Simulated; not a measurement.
**PbO (model structure) sheet: optical absorption**

Wanted: the polarisability per area and the absorbance of a PbO (model structure) sheet. The structure is a model built here, which may or may not match a known phase.

Calculated with an electronic-structure code; DFT, PBE, plane-wave PAW, default files, scalar-relativistic, independent-particle optical response without local fields.

Report form: the programs' logs are mostly left out.

**1. The structure**

The cell holds 4 atoms: 2 Pb and 2 O. Its edges and angles: a = 4.352 Å, b = 3.458 Å, c = 29.225 Å, α = 90.0°, β = 90.0°, γ = 90.0°. All Sn replaced by Pb in a single layer of SnO. Vacuum lies along c. The height across the vacuum is the one that the program set for its solve, not the one typed.

Coordinates:

```cif
data_structure
_symmetry_space_group_name_H-M 'P 1'
_symmetry_Int_Tables_number 1
_cell_length_a 4.3517
_cell_length_b 3.4581
_cell_length_c 29.2253
_cell_angle_alpha 90.000
_cell_angle_beta 90.000
_cell_angle_gamma 90.000
_cell_volume 439.80
loop_
_atom_site_label
_atom_site_type_symbol
_atom_site_fract_x
_atom_site_fract_y
_atom_site_fract_z
_atom_site_occupancy
Pb1 Pb 0.00000 0.00000 0.36517 1
Pb2 Pb 0.50000 0.50000 0.27235 1
O3 O 0.27629 0.50000 0.34052 1
O4 O 0.77629 0.00000 0.29700 1
```

**2. Relaxation**

The structure was built or cut out here, so it is relaxed before any spectrum is computed.

This step: DFT, PBE, plane-wave PAW, default files, scalar-relativistic, relaxation.

File input.yaml:

```yaml
crystal:
  lattice:
    - [4.35171835, 0.0, 0.0]
    - [0.0, 3.45811003, 0.0]
    - [0.0, 0.0, 18.63175157]
  atoms:
    - { symbol: Pb, position: [0.0, 0.0, 0.57279589] }
    - { symbol: Pb, position: [0.5, 0.5, 0.42720411] }
    - { symbol: O, position: [0.276287, 0.5, 0.53413646] }
    - { symbol: O, position: [0.776287, 0.0, 0.46586354] }
  periodic: [true, true, false]
kpoints:
  mp_grid: { grid: [6, 8, 1] }
scf:
  occupations: { method: fermi_dirac, width: 0.05 }
hamiltonian:
  xc: pbe
  pseudopotentials: { kind: paw }
output:
  forces: true
  stress: true
relax:
  f_tol: 0.02
  max_steps: 50
  cell: {}
```

Command:

```console
> dft run input.yaml --threads 4 --pin off --max-ram 8192MiB --backend cpu --events-out ev --progress --plain --runs-dir out
```

Elapsed: 47 s, on 4 threads of AMD EPYC 7R43, shared host; peak memory 0.81 GiB; 2.6 min of CPU time.

With the open boundary the program solves in a cell lengthened to 29.2 Å along the normal; volumes below are of that cell.

Relaxation path:

```tsv
step	energy less that of the first step (eV)	largest force component (eV/Å)	volume (Å³)
1	0.0000	0.2636	439.80
2	-0.0601	0.1350	450.95
3	-0.0717	0.1928	451.35
4	-0.0830	0.1027	447.01
5	-0.1254	0.0209	424.07
6	-0.1504	0.1265	402.61
7	-0.1568	0.0233	399.58
8	-0.1583	0.0018	396.80
9*	-0.1548	0.0022	396.80
10	-0.1568	0.0016	393.66
11*	-0.1557	0.0016	393.66
12	-0.1560	0.0005	393.01
13*	-0.1558	0.0005	393.01
```

Relaxation steps marked * repeat the geometry before them on a plane-wave basis chosen anew for their cell, so energy and pressure can jump there.

The run keeps the 4 symmetry operations that it works with, so distortions that break them were not tested.

```tsv
cell as run	before	after	change
a (Å)	4.352	3.754	-13.7 %
b (Å)	3.458	3.582	+3.6 %
```

The atoms that moved most (Å, along periodic axes as changes of fractional coordinates times the final cell, across vacuum about the mean position):

```tsv
atom	dx	dy	dz	length
O3	0.194	0.000	0.196	0.276
O4	0.194	0.000	-0.196	0.276
Pb1	-0.194	0.000	0.011	0.194
Pb2	-0.194	0.000	-0.011	0.194
```

The relaxed structure:

```xyz
4
Lattice="3.7537 0.0000 0.0000 0.0000 3.5824 0.0000 0.0000 0.0000 29.2253" Properties=species:S:1:pos:R:3
Pb   -0.1939    0.0000   10.6834
Pb    1.6830    1.7912    7.9483
O     1.2310    1.7912   10.1479
O     3.1079    0.0000    8.4838
```

The relaxation ends with a largest force component of 5.3e-4 eV/Å.

**3. Ground state and bands**

The self-consistent density comes first; it also tells whether there is a gap, which decides the occupations and the need for a Drude term.

This step: DFT, PBE, plane-wave PAW, default files, scalar-relativistic, ground state.

The cell differs from the one that the last finished run ended in (c 29.225 → 17.740 Å).

File input.yaml:

```yaml
crystal:
  lattice:
    - [3.7537475573, 0.0, 0.0]
    - [0.0, 3.5824368916, 0.0]
    - [0.0, 0.0, 17.74]
  atoms:
    - { symbol: Pb, position: [-0.0516505991, 0.0, 0.5770873861] }
    - { symbol: Pb, position: [0.4483494009, 0.5, 0.4229126139] }
    - { symbol: O, position: [0.3279375991, 0.5, 0.5469033318] }
    - { symbol: O, position: [0.8279375991, 0.0, 0.4530966682] }
kpoints:
  mp_grid: { grid: [7, 8, 1] }
  band_path:
    path:
      - [0.0, 0.0, 0.0]
      - [-0.5, 0.0, 0.0]
      - [-0.5, -0.5, 0.0]
      - [0.0, -0.5, 0.0]
      - [0.0, 0.0, 0.0]
      - [-0.5, -0.5, 0.0]
    npoints: 12
scf:
  occupations: { method: fermi_dirac, width: 0.05 }
  n_extra_bands: 8
hamiltonian:
  xc: pbe
  pseudopotentials: { kind: paw }
output:
  forces: true
  stress: true
  populations: true
  write_bands: true
  write_density: true
  write_potential: true
  elf: true
  volumetric_format: npy
```

Elapsed: 5.5 s, on 4 threads; peak memory 0.74 GiB; 20 s of CPU time.

Numbers from this step:

* free energy: -24946.9458 eV
* Fermi energy: 0.6443 eV
* gap by band count: 2.503 eV
* electrons: 40
* symmetry operations: 4
* gap on the k-mesh: 2.503 eV
* gap on the path: 2.501 eV
* least direct gap on the path: 2.585 eV

There is a gap, 2.50 eV on the path, so no carriers' term is needed.

Electronic bands along the path, in eV, zero at the Fermi level; v1 is the highest filled band, c1 the lowest empty one:

```tsv
point	v4	v3	v2	v1	c1	c2	c3	c4
Γ	-3.43	-2.46	-2.21	-1.26	1.97	2.22	3.67	4.22
halfway	-3.15	-2.39	-1.57	-1.55	2.28	2.50	3.23	3.54
X	-2.59	-2.59	-1.54	-1.54	1.33	1.33	4.13	4.13
halfway	-2.73	-2.73	-1.74	-1.74	2.29	2.29	3.96	3.96
S	-3.65	-3.65	-1.99	-1.99	3.40	3.40	3.58	3.58
halfway	-2.77	-2.77	-1.81	-1.81	2.26	2.26	3.98	3.98
Y	-2.40	-2.40	-1.57	-1.57	1.48	1.48	4.43	4.43
halfway	-3.05	-2.19	-1.85	-1.47	2.50	2.63	3.37	4.09
Γ	-3.43	-2.46	-2.21	-1.26	1.97	2.22	3.67	4.22
halfway	-2.91	-2.30	-1.90	-1.45	2.48	3.38	3.50	4.18
S	-3.65	-3.65	-1.99	-1.99	3.40	3.40	3.58	3.58
```

Valence density in the ca plane at fractional y = 0.000, with atoms of Pb and O within 0.2 Å of it. It is the smooth field of the valence electrons, not physical close to the nuclei.

Ten steps, logarithmic in the rise over the least value, from '0' (0.00 × 1e0 e/Å³) to '9' (8.72 × 1e0 e/Å³), each cell a mean:
```
00000000000000000258864589963100000000000000
00000000000000000268974478753100000000000000
00000000000000000247753345432000000000000000
00000000000000000123431112210000000000000000
00000000000000000111111011100000000000000000
00000000000000000111100111110000000000000000
00000000000000000011101133321000000000000000
00000000000000000012212357642100000000000000
00000000000000000134543589863100000000000000
```
Atoms in or near the plane, at fractional coordinates: Pb at (0.58, 0.95), O at (0.45, 0.83).

ELF in the ca plane at fractional y = 0.000, with atoms of Pb and O within 0.2 Å of it. It is the smooth field of the valence electrons, not physical close to the nuclei.

Ten even steps from '0' (0.00) to '9' (0.80), each cell a mean:
```
00000000000000002699894310046898520000000000
00000000000000001697595332357897310000000000
00000000000000001389995245567864100000000000
00000000000000000146752123444320000000000000
00000000000000000012210000100000000000000000
00000000000000000000000001110000000000000000
00000000000000000000000123444421000000000000
00000000000000000024421344456764100000000000
00000000000000000379972320157897410000000000
```
Atoms in or near the plane, at fractional coordinates: Pb at (0.58, 0.95), O at (0.45, 0.83).

**4. Spectrum**

The spectrum is a sum over vertical transitions between filled and empty bands at the fixed density, so many empty bands are needed.

This step: DFT, PBE, plane-wave PAW, default files, scalar-relativistic, independent-particle optical response without local fields.

input.yaml, the sections that differ from step 3:

```yaml
kpoints:
  mp_grid: { grid: [7, 8, 1] }
scf:
  occupations: { method: fixed }
output:
  optics:
    e_range: [0, 12]
    de: 0.05
    sigma: 0.1
    nscf_kmesh: { grid: [12, 14, 1] }
    bands: { spectra_wanted_up_to: 12 }
# crystal, hamiltonian: as in step 3
```

Elapsed: 46 s, on 4 threads; peak memory 1.6 GiB; 3 min of CPU time.

Numbers from this step:

| Quantity | Value |
| --- | --- |
| static polarisability along x | 2.856 Å |
| onset (0.5 % absorbance, or the direct gap if higher) | 2.585 eV |
| strongest absorbance peak | 3.719 eV |
| peak absorbance | 14.73 % |
| least direct gap on the mesh | 2.585 eV |
| bands summed | 58 |
| spectra valid up to | 17.50 eV |
| program's estimate of the k-sum error in Im epsilon | 0.1 % |
| electrons in the f-sum | 18.36 |

The absorbance of the free sheet has structure finer than the step of the table below, so its rows give means over 0.5 eV, whole bins alone (the curve runs from 0 to 12 eV). Peaks (eV: height): E ∥ x 3.70: 14.6, 4.60: 9.07, 5.65: 14.1, 7.20: 12.0, 10.05: 9.34; E ∥ y 3.70: 16.5, 5.65: 16.0, 6.80: 13.6, 7.65: 11.4, 10.10: 9.27.

The absorbance of the free sheet by photon energy; means over each step:

```tsv
photon energy (eV)	E ∥ x (%)	E ∥ y (%)
2.0	0	0
2.5	1.63	0.157
3.0	4.96	5.82
3.5	9.30	11.1
4.0	10.0	11.9
4.5	7.99	10.1
5.0	6.64	7.67
5.5	11.2	11.8
6.0	7.61	7.67
6.5	9.11	10.5
7.0	10.6	11.9
7.5	10.8	10.2
8.0	6.67	10.0
8.5	6.34	8.22
9.0	5.38	3.96
9.5	6.41	5.39
10.0	8.00	8.09
10.5	6.64	6.45
11.0	4.36	4.78
11.5	4.81	3.95
```

The Im polarisability per area has structure finer than the step of the table below, so its rows give means over 0.25 eV, whole bins alone (the curve runs from 0 to 12 eV). Peaks (eV: height): E ∥ x 3.700: 7.33, 5.650: 4.61, 7.200: 3.00; E ∥ y 3.700: 8.48, 5.650: 5.34, 6.800: 3.66, 10.100: 1.59.

Im polarisability per area against photon energy; means over each step:

```tsv
photon energy (eV)	E ∥ x (Å)	E ∥ y (Å)
2.00	0	0
2.25	9.9e-4	1.1e-5
2.50	0.696	0.0229
2.75	2.70	1.08
3.00	2.68	3.61
3.25	2.96	3.98
3.50	4.25	5.23
3.75	6.54	7.64
4.00	4.37	5.16
4.25	2.83	3.91
4.50	3.15	4.04
4.75	2.86	3.60
5.00	2.09	2.46
5.25	2.48	2.54
5.50	3.60	3.80
5.75	4.08	4.23
6.00	1.90	1.69
6.25	1.79	2.18
6.50	2.56	2.86
6.75	2.51	3.48
7.00	2.57	3.17
7.25	2.79	2.19
7.50	2.68	2.43
7.75	1.90	2.47
8.00	1.36	2.19
8.25	1.24	1.89
8.50	1.23	1.61
8.75	1.27	1.36
9.00	0.885	0.662
9.25	1.08	0.618
9.50	1.13	0.948
9.75	1.18	1.24
10.00	1.47	1.41
10.25	1.24	1.31
10.50	1.06	1.03
10.75	0.950	0.898
11.00	0.593	0.714
11.25	0.582	0.524
11.50	0.722	0.587
11.75	0.716	0.552
```

Table of Re polarisability per area by photon energy:

```tsv
photon energy (eV)	E ∥ x (Å)	E ∥ y (Å)
0.00	2.86	3.10
0.25	2.87	3.11
0.50	2.89	3.14
0.75	2.94	3.19
1.00	3.01	3.26
1.25	3.12	3.37
1.50	3.26	3.51
1.75	3.46	3.70
2.00	3.76	3.98
2.25	4.27	4.39
2.50	5.79	5.13
2.75	4.85	7.07
3.00	4.25	6.02
3.25	4.43	5.28
3.50	5.02	5.66
3.75	1.73	2.02
4.00	0.0981	0.231
4.25	0.590	0.557
4.50	1.17	0.931
4.75	0.288	-0.149
5.00	0.762	0.104
5.25	1.70	1.30
5.50	1.60	1.89
5.75	-0.653	-1.46
6.00	-1.19	-0.536
6.25	0.877	0.595
6.50	0.211	0.723
6.75	0.313	0.259
7.00	0.205	-1.02
7.25	-0.559	-0.769
7.50	-0.737	-0.383
7.75	-1.48	-0.921
8.00	-0.887	-1.11
8.25	-0.801	-1.37
8.50	-0.483	-1.09
8.75	-0.725	-1.75
9.00	-0.445	-1.09
9.25	-0.241	-0.494
9.50	-0.254	-0.254
9.75	-0.232	-0.294
10.00	-0.208	-0.336
10.25	-0.730	-0.922
10.50	-0.600	-0.859
10.75	-0.748	-0.792
11.00	-0.657	-0.894
11.25	-0.334	-0.702
11.50	-0.272	-0.456
11.75	-0.252	-0.524
12.00	-0.205	-0.332
```

**5. Static response with local fields**

A static field by perturbation theory: the induced potential is included, and the Born charges come with it.

This step: DFT, PBE, plane-wave PAW, default files, scalar-relativistic, static field response by perturbation theory with local fields.

input.yaml, the sections that differ from step 4:

```yaml
crystal:
  lattice:
    - [3.7537475573, 0.0, 0.0]
    - [0.0, 3.5824368916, 0.0]
    - [0.0, 0.0, 17.74]
  atoms:
    - { symbol: Pb, position: [-0.0516505991, 0.0, 0.5770873861] }
    - { symbol: Pb, position: [0.4483494009, 0.5, 0.4229126139] }
    - { symbol: O, position: [0.3279375991, 0.5, 0.5469033318] }
    - { symbol: O, position: [0.8279375991, 0.0, 0.4530966682] }
  periodic: [true, true, false]
dielectric: {}
# kpoints, scf, hamiltonian: as in step 4
# output: removed
```

Elapsed: 48 s, on 4 threads; peak memory 2 GiB; 3 min of CPU time.

Numbers from this step:

```
static polarisability along x : 2.583 Å
```

Polarisability per area with local fields (Å):

```
2.58 0.00 0.00
0.00 2.88 0.00
0.00 0.00 0.42
```

Diagonal elements. Born, by row:

```tsv
atom	Z*xx (e)	Z*yy (e)	Z*zz (e)
Pb1	2.764	3.278	0.366
Pb2	2.764	3.278	0.366
O3	-2.764	-3.278	-0.366
O4	-2.764	-3.278	-0.366
```

The principal values of the polarisability per area with local fields are 0.42, 2.58 and 2.88 Å.

**6. What came out**

```json
{
 "gap on the path": "2.50 eV",
 "least direct gap on the path": "2.58 eV",
 "static polarisability along x": "2.86 Å",
 "onset (0.5 % absorbance, or the direct gap if higher)": "2.58 eV",
 "strongest absorbance peak": "3.72 eV",
 "peak absorbance": "14.7 %",
 "static polarisability along x (static response with local fields)": "2.58 Å"
}
```

**Reading.** At this level (PBE, independent particles) the PbO sheet has a static in-plane polarisability of 2.86 Å (2.58 Å with local fields) and absorbs 0.0 % of green light at normal incidence (E ∥ x). The gap is indirect (2.50 eV), so absorption without phonons can begin only at the direct gap of 2.58 eV. Lines 0.1 eV wide carry a tail of absorption under the direct gap, past the threshold already at 2.49 eV. In the base run the highest peak of the absorbance is 14.7 % of normally incident light, at 3.72 eV (E ∥ x, up to 12 eV). With local fields and the functional's kernel the static response is 2.58 against 2.86 for independent particles (-10 %). In the base spectrum excitons and phonon-assisted transitions are missing, and so are local fields; PBE gaps are as a rule too small, which pulls the onset down and the polarisability up, while the missing spin-orbit coupling works the other way with such heavy atoms. In the base run ε includes the program's bounded estimate of what the bands above those summed add. Spin-orbit coupling is left out although heavy atoms are present. In the base run the cell is 17.7 Å high, and the in-plane polarisability is (ε − 1) times that height over 4π; a run in another cell uses its own height.

[Logs are printed without paths, hosts, clocks, repeated set-up lines and the standing remarks that a program may print on its own settings, such as how far it seeks lower states.]

[Hosts, paths, dates, database ids (printed as entryN), source tags and the programs' standing remarks are cut or masked in the printed files.]
